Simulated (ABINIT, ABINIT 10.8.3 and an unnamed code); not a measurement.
# Do two plane-wave codes agree on RbCl (Fm-3m)?

Aim: repeat a many-body step on RbCl (Fm-3m) in a second program.

Program: ABINIT 10.8.3 and the unnamed code. Level of theory: LDA and many-body steps on it, plane waves. Results are calculated unless marked as measured.

This is a report of a sequence of runs, with most program output left out.

The database entry behind the starting cell differs from later determinations by our own check (about 0.5 % short), so it need not match the best structure at ambient conditions.

## (1) Starting point

The structure is cubic, space group Fm-3m (No. 225). Conventional cell: a = 6.548 Å, b = 6.548 Å, c = 6.548 Å, α = 90.00°, β = 90.00°, γ = 90.00°. Nearest to Rb lie 6 Cl at 3.27 Å. Nearest to Cl lie 6 Rb at 3.27 Å. Farther neighbours and most contacts between anions are not listed.

The cell and positions come from the Crystallography Open Database and are kept as given unless a step says otherwise.

## (2) Empty states on the mesh, 4×4×4 mesh, 338 bands

This step: ABINIT 10.8.3; DFT, LDA, plane waves, norm-conserving pseudopotentials.

The sums over transitions need many empty states on a uniform mesh; this step solves for them.

run.abi reads:

```
acell 3*1.0 Angstrom
rprim 
  -0.000000000000 3.274000000000 3.274000000000
  3.274000000000 0.000000000000 3.274000000000
  3.274000000000 3.274000000000 -0.000000000000
ntypat 2
znucl 37 17
natom 2
typat 1 2
xred 
  0.000000000000 0.000000000000 0.000000000000
  0.500000000000 0.500000000000 0.500000000000
pp_dirpath "pseudos"
pseudos "Rb.upf, Cl.upf"
ecut 24
ngkpt 4 4 4
nshiftk 1
shiftk 0 0 0
kptopt 1
chksymbreak 0
irdden 1
istwfk *1
nband 338
prtvol 0
optdriver 6
gwr_task "HDIAGO"
paral_kgb 0
occopt 1
indata_prefix "in"
outdata_prefix "out"
tmpdata_prefix "tmp"
```

On the command line:

```console
OMP_NUM_THREADS=1 mpirun -n 4 abinit run.abi > log
```

On 4 MPI ranks of Arm Neoverse V2, shared host.

Numbers from this step:

```yaml
gap: 4.595 eV
k_of_the_valence_top: 0, 0, 0
k_of_the_conduction_bottom: 0, 0, 0
least_direct_gap: 4.595 eV
k_points_computed: 8
lowest_point_of_the_top_converged_band_above_the_valence_top: 151.1280 eV
```

On this mesh the gap is 4.595 eV.

The density comes from a self-consistent run that is not shown.

## (3) Screening, 4×4×4 mesh, 139 bands, screening to 141.5 eV

The RPA dielectric matrix is built and inverted for each q.

This step: RPA screening on LDA, plane waves, norm-conserving pseudopotentials.

Changes to run.abi since step 2:

```diff
@@ -20,10 +20,11 @@
 chksymbreak 0
-irdden 1
 istwfk *1
-nband 338
-prtvol 0
-optdriver 6
-gwr_task "HDIAGO"
-paral_kgb 0
 occopt 1
+irdwfk 1
+optdriver 3
+nband 139
+ecuteps 5.2
+inclvkb 2
+awtr 1
+symchi 1
 indata_prefix "in"
```

Numbers from this step:

| Item | Value |
| --- | --- |
| ε∞ with local fields, on this mesh, along the program's q direction | 2.310 |
| the same without local fields | 2.736 |
| plasma frequency | 17.73 eV |
| plane waves in the screening matrix | 283 |

Local fields lower ε∞ by 16 %.

## (4) ABINIT, norm-conserving, Godby-Needs plasmon pole

The self-energy is evaluated for the states that the input lists, and the levels follow from it, in one-shot runs by the linearised quasiparticle equation.

This step: G0W0 on LDA, plane waves, norm-conserving pseudopotentials.

Changes to run.abi since step 3:

```diff
@@ -23,8 +23,15 @@
 irdwfk 1
-optdriver 3
+optdriver 4
 nband 139
+gwcalctyp 0
+ecutsigx 24
+symsigma 1
+nkptgw 1
+kptgw 
+  0.0000000000 0.0000000000 0.0000000000
+bdgw 
+  6 12
 ecuteps 5.2
-inclvkb 2
-awtr 1
-symchi 1
+irdscr 1
+ppmodel 1
 indata_prefix "in"
```

Hardware: 4 MPI ranks.

This step gave:

```yaml
g0w0_gap_on_the_points_computed: 7.743 eV
starting_gap_on_the_mesh: 4.595 eV
k_of_the_valence_top: 0, 0, 0
k_of_the_conduction_bottom: 0, 0, 0
z_at_the_valence_top: 0.8
z_at_the_conduction_bottom: 0.869
least_direct_g0w0_gap_on_the_computed_points: 7.743 eV
```

The gap on the mesh goes from 4.59 eV to 7.74 eV, a correction of +3.15 eV.

## (5) Screening, 4×4×4 mesh, 139 bands, screening to 141.5 eV

This step: RPA screening on LDA, plane waves, norm-conserving pseudopotentials.

Changes to run.abi since step 4:

```diff
@@ -23,15 +23,14 @@
 irdwfk 1
-optdriver 4
+optdriver 3
 nband 139
-gwcalctyp 0
-ecutsigx 24
-symsigma 1
-nkptgw 1
-kptgw 
-  0.0000000000 0.0000000000 0.0000000000
-bdgw 
-  6 12
 ecuteps 5.2
-irdscr 1
-ppmodel 1
+inclvkb 2
+awtr 1
+symchi 1
+gwcalctyp 2
+nfreqre 16
+freqremax 40 eV
+nfreqim 8
+spmeth 1
+nomegasf 120
 indata_prefix "in"
```

This step gave:

* ε∞ with local fields, on this mesh, along the program's q direction: 2.317
* the same without local fields: 2.745
* plasma frequency: 17.73 eV
* plane waves in the screening matrix: 283

## (6) ABINIT, norm-conserving, contour deformation

This step: G0W0 on LDA, plane waves, norm-conserving pseudopotentials.

Changes to run.abi since step 5:

```diff
@@ -23,14 +23,14 @@
 irdwfk 1
-optdriver 3
+optdriver 4
 nband 139
+gwcalctyp 2
+ecutsigx 24
+symsigma 1
+nkptgw 1
+kptgw 
+  0.0000000000 0.0000000000 0.0000000000
+bdgw 
+  6 12
 ecuteps 5.2
-inclvkb 2
-awtr 1
-symchi 1
-gwcalctyp 2
-nfreqre 16
-freqremax 40 eV
-nfreqim 8
-spmeth 1
-nomegasf 120
+irdscr 1
 indata_prefix "in"
```

Hardware: 4 MPI ranks.

This step gave:

```yaml
g0w0_gap_on_the_points_computed: 7.707 eV
starting_gap_on_the_mesh: 4.595 eV
k_of_the_valence_top: 0, 0, 0
k_of_the_conduction_bottom: 0, 0, 0
z_at_the_valence_top: 0.789
z_at_the_conduction_bottom: 0.865
least_direct_g0w0_gap_on_the_computed_points: 7.707 eV
```

Against G0W0 in ABINIT (4×4×4 mesh, 139 bands, screening to 141.5 eV, Godby-Needs plasmon pole), the gap moves by −0.036 eV.

## (7) the unnamed code, norm-conserving, Godby-Needs plasmon pole

This step: unnamed code; G0W0 on LDA, plane waves, norm-conserving pseudopotentials.

G0W0 replaces the xc potential by the self-energy, built once from these orbitals. Only a window of levels is corrected, while the sums run over the empty bands that the input names.

input.yaml reads:

```yaml
crystal:
  lattice:
    - [0.0, 3.274, 3.274]
    - [3.274, 0.0, 3.274]
    - [3.274, 3.274, 0.0]
  atoms:
    - { symbol: Rb, position: [0.0, 0.0, 0.0] }
    - { symbol: Cl, position: [0.5, 0.5, 0.5] }
kpoints:
  mp_grid: { grid: [4, 4, 4] }
hamiltonian:
  xc: lda
  pseudopotentials: { kind: nc, accuracy: standard }
scf:
  occupations: { method: fixed }
gw:
  n_empty_bands: 131
  ecut_chi: 141.5
  qp_bands: [v2, c2]
  qp_kpoints: [[0.0, 0.0, 0.0]]
  screening: { model: godby_needs }
  pair_densities: pseudo
  plasmon_pole_fit_frequency: 17.729
basis:
  ecutwfc: 653.07
```

On the command line:

```console
dft run input.yaml --threads 4 --pin off --max-ram 5529MiB --backend cpu --events-out ev --progress --plain --runs-dir out
```

Run time: 4.6 s. Hardware: 4 threads; peak memory 0.48 GiB.

This step gave:

```
G0W0 gap on the points computed : 7.728 eV
starting gap on the mesh        : 4.594 eV
Z at the valence top            : 0.7992
Z at the conduction bottom      : 0.8688
k of the valence top            : 0, 0, 0
k of the conduction bottom      : 0, 0, 0
gap by the linearised equation  : 7.770 eV
```

Against G0W0 in ABINIT (4×4×4 mesh, 139 bands, screening to 141.5 eV, Godby-Needs plasmon pole), the gap moves by −0.015 eV.

## (8) the unnamed code, PAW, contour deformation

This step: G0W0 on LDA, plane waves, PAW.

input.yaml, the sections that differ from step 7:

```yaml
hamiltonian:
  xc: lda
gw:
  n_empty_bands: 131
  ecut_chi: 141.5
  qp_bands: [v2, c2]
  qp_kpoints: [[0.0, 0.0, 0.0]]
  screening: { model: contour_deformation }
# crystal, kpoints, scf: as in step 7
# basis: removed
```

The job ended after 4.2 s (4 threads; peak memory 0.42 GiB; 15 s of CPU time).

This step gave:

* G0W0 gap on the points computed: 7.450 eV
* starting gap on the mesh: 4.595 eV
* Z at the valence top: 0.7901
* Z at the conduction bottom: 0.8641
* k of the valence top: 0, 0, 0
* k of the conduction bottom: 0, 0, 0
* gap by the linearised equation: 7.499 eV

Against G0W0 in ABINIT (4×4×4 mesh, 139 bands, screening to 141.5 eV, contour deformation), the gap moves by −0.257 eV.

## (9) the unnamed code, norm-conserving, contour deformation

This step: G0W0 on LDA, plane waves, norm-conserving pseudopotentials.

Changes to input.yaml since step 8:

```diff
@@ -12,2 +12,3 @@
   xc: lda
+  pseudopotentials: { kind: nc, accuracy: standard }
 scf:
@@ -20 +21,4 @@
   screening: { model: contour_deformation }
+  pair_densities: pseudo
+basis:
+  ecutwfc: 653.07
```

Elapsed: 5.5 s, on 4 threads; peak memory 0.47 GiB; 20 s of CPU time.

This step gave:

| Quantity | Value |
| --- | --- |
| G0W0 gap on the points computed | 7.704 eV |
| starting gap on the mesh | 4.594 eV |
| k of the valence top | 0, 0, 0 |
| k of the conduction bottom | 0, 0, 0 |
| gap by the linearised equation | 7.772 eV |

Against G0W0 in ABINIT (4×4×4 mesh, 139 bands, screening to 141.5 eV, contour deformation), the gap moves by −0.003 eV.

## (10) Side by side

Times are wall times on the hardware named with each run, good to a factor of about two.

| run | mesh | bands | screening cutoff (eV) | DFT gap (eV) | gap on the mesh (eV) | direct (eV) | ε∞ used | time |
| --- | --- | --- | --- | --- | --- | --- | --- | --- |
| ABINIT, norm-conserving, Godby-Needs plasmon pole | 4×4×4 | 139 | 141.5 | 4.595 | 7.743 | 7.743 | 2.31 | - |
| ABINIT, norm-conserving, contour deformation | 4×4×4 | 139 | 141.5 | 4.595 | 7.707 | 7.707 | 2.32 | - |
| unnamed code, norm-conserving, Godby-Needs plasmon pole | 4×4×4 | 139 | 141.5 | 4.594 | 7.728 | - | 2.31 | 4.6 s |
| unnamed code, PAW, contour deformation | 4×4×4 | 139 | 141.5 | 4.595 | 7.450 | - | 2.31 | 4.2 s |
| unnamed code, norm-conserving, contour deformation | 4×4×4 | 139 | 141.5 | 4.594 | 7.704 | - | 2.31 | 5.5 s |

## (11) Summary of results

* ABINIT, norm-conserving, Godby-Needs plasmon pole: 7.743 eV
* ABINIT, norm-conserving, contour deformation: 7.707 eV
* the unnamed code, norm-conserving, Godby-Needs plasmon pole: 7.728 eV
* the unnamed code, PAW, contour deformation: 7.450 eV
* the unnamed code, norm-conserving, contour deformation: 7.704 eV
* known limits: not at the basis limit; no spin-orbit coupling

What this shows: unnamed code, norm-conserving, Godby-Needs plasmon pole lies −0.015 eV from ABINIT, norm-conserving, Godby-Needs plasmon pole; the starts differ by −0.0004 eV and the shifts by −0.015 eV. The unnamed code solves the quasiparticle equation for its root while ABINIT linearises it; linearised, the unnamed code gives 7.770 eV, +0.027 eV from ABINIT. The unnamed code, PAW, contour deformation lies −0.257 eV from ABINIT, norm-conserving, contour deformation; the starts differ by +0.0003 eV and the shifts by −0.258 eV. The unnamed code solves the quasiparticle equation for its root while ABINIT linearises it; linearised, the unnamed code gives 7.499 eV, −0.208 eV from ABINIT. The unnamed code, norm-conserving, contour deformation lies −0.003 eV from ABINIT, norm-conserving, contour deformation; the starts differ by −0.0004 eV and the shifts by −0.002 eV. The unnamed code solves the quasiparticle equation for its root while ABINIT linearises it; linearised, the unnamed code gives 7.772 eV, +0.065 eV from ABINIT. Rows with PAW differ in potentials and in the treatment of core-valence exchange; only pairs with norm-conserving files and the same frequency model test the programs themselves. The unnamed code builds its density on the GW mesh itself and its time holds the whole chain; ABINIT read a density from a denser mesh. Bands and cutoff are finite, so the gap is not at the basis limit. The miss can reach some tenths of an eV and take either sign; the mesh is an error of its own. In the G0W0 runs levels were corrected at 1 k point alone, so a gap called «on the mesh» is the least over those, and an edge elsewhere would be missed. The many-body steps are scalar-relativistic: spin-orbit coupling is not in them.

[Paths, hosts, dates, memory and timing lines, banners, echoed tables and standing remarks are left out of the program output.]

[Logs are printed without paths, hosts, clocks, repeated set-up lines and the standing remarks that a program may print on its own settings, such as how far it seeks lower states.]

[Runs of the session that timed out or met a known fault of the program may be left out.]

[Hosts, paths, dates, database ids (printed as entryN), source tags and the programs' standing remarks are cut or masked in the printed files.]

[G0W0 gaps are taken among the corrected bands and points alone; a level outside them can change the order at an edge.]

[Where the unnamed code stands beside ABINIT at settings called matched, ABINIT's density can come from a denser mesh and the files from another edition; pairs whose starting gaps differed by over 0.03 eV were left out, so agreement reads better than it is.]
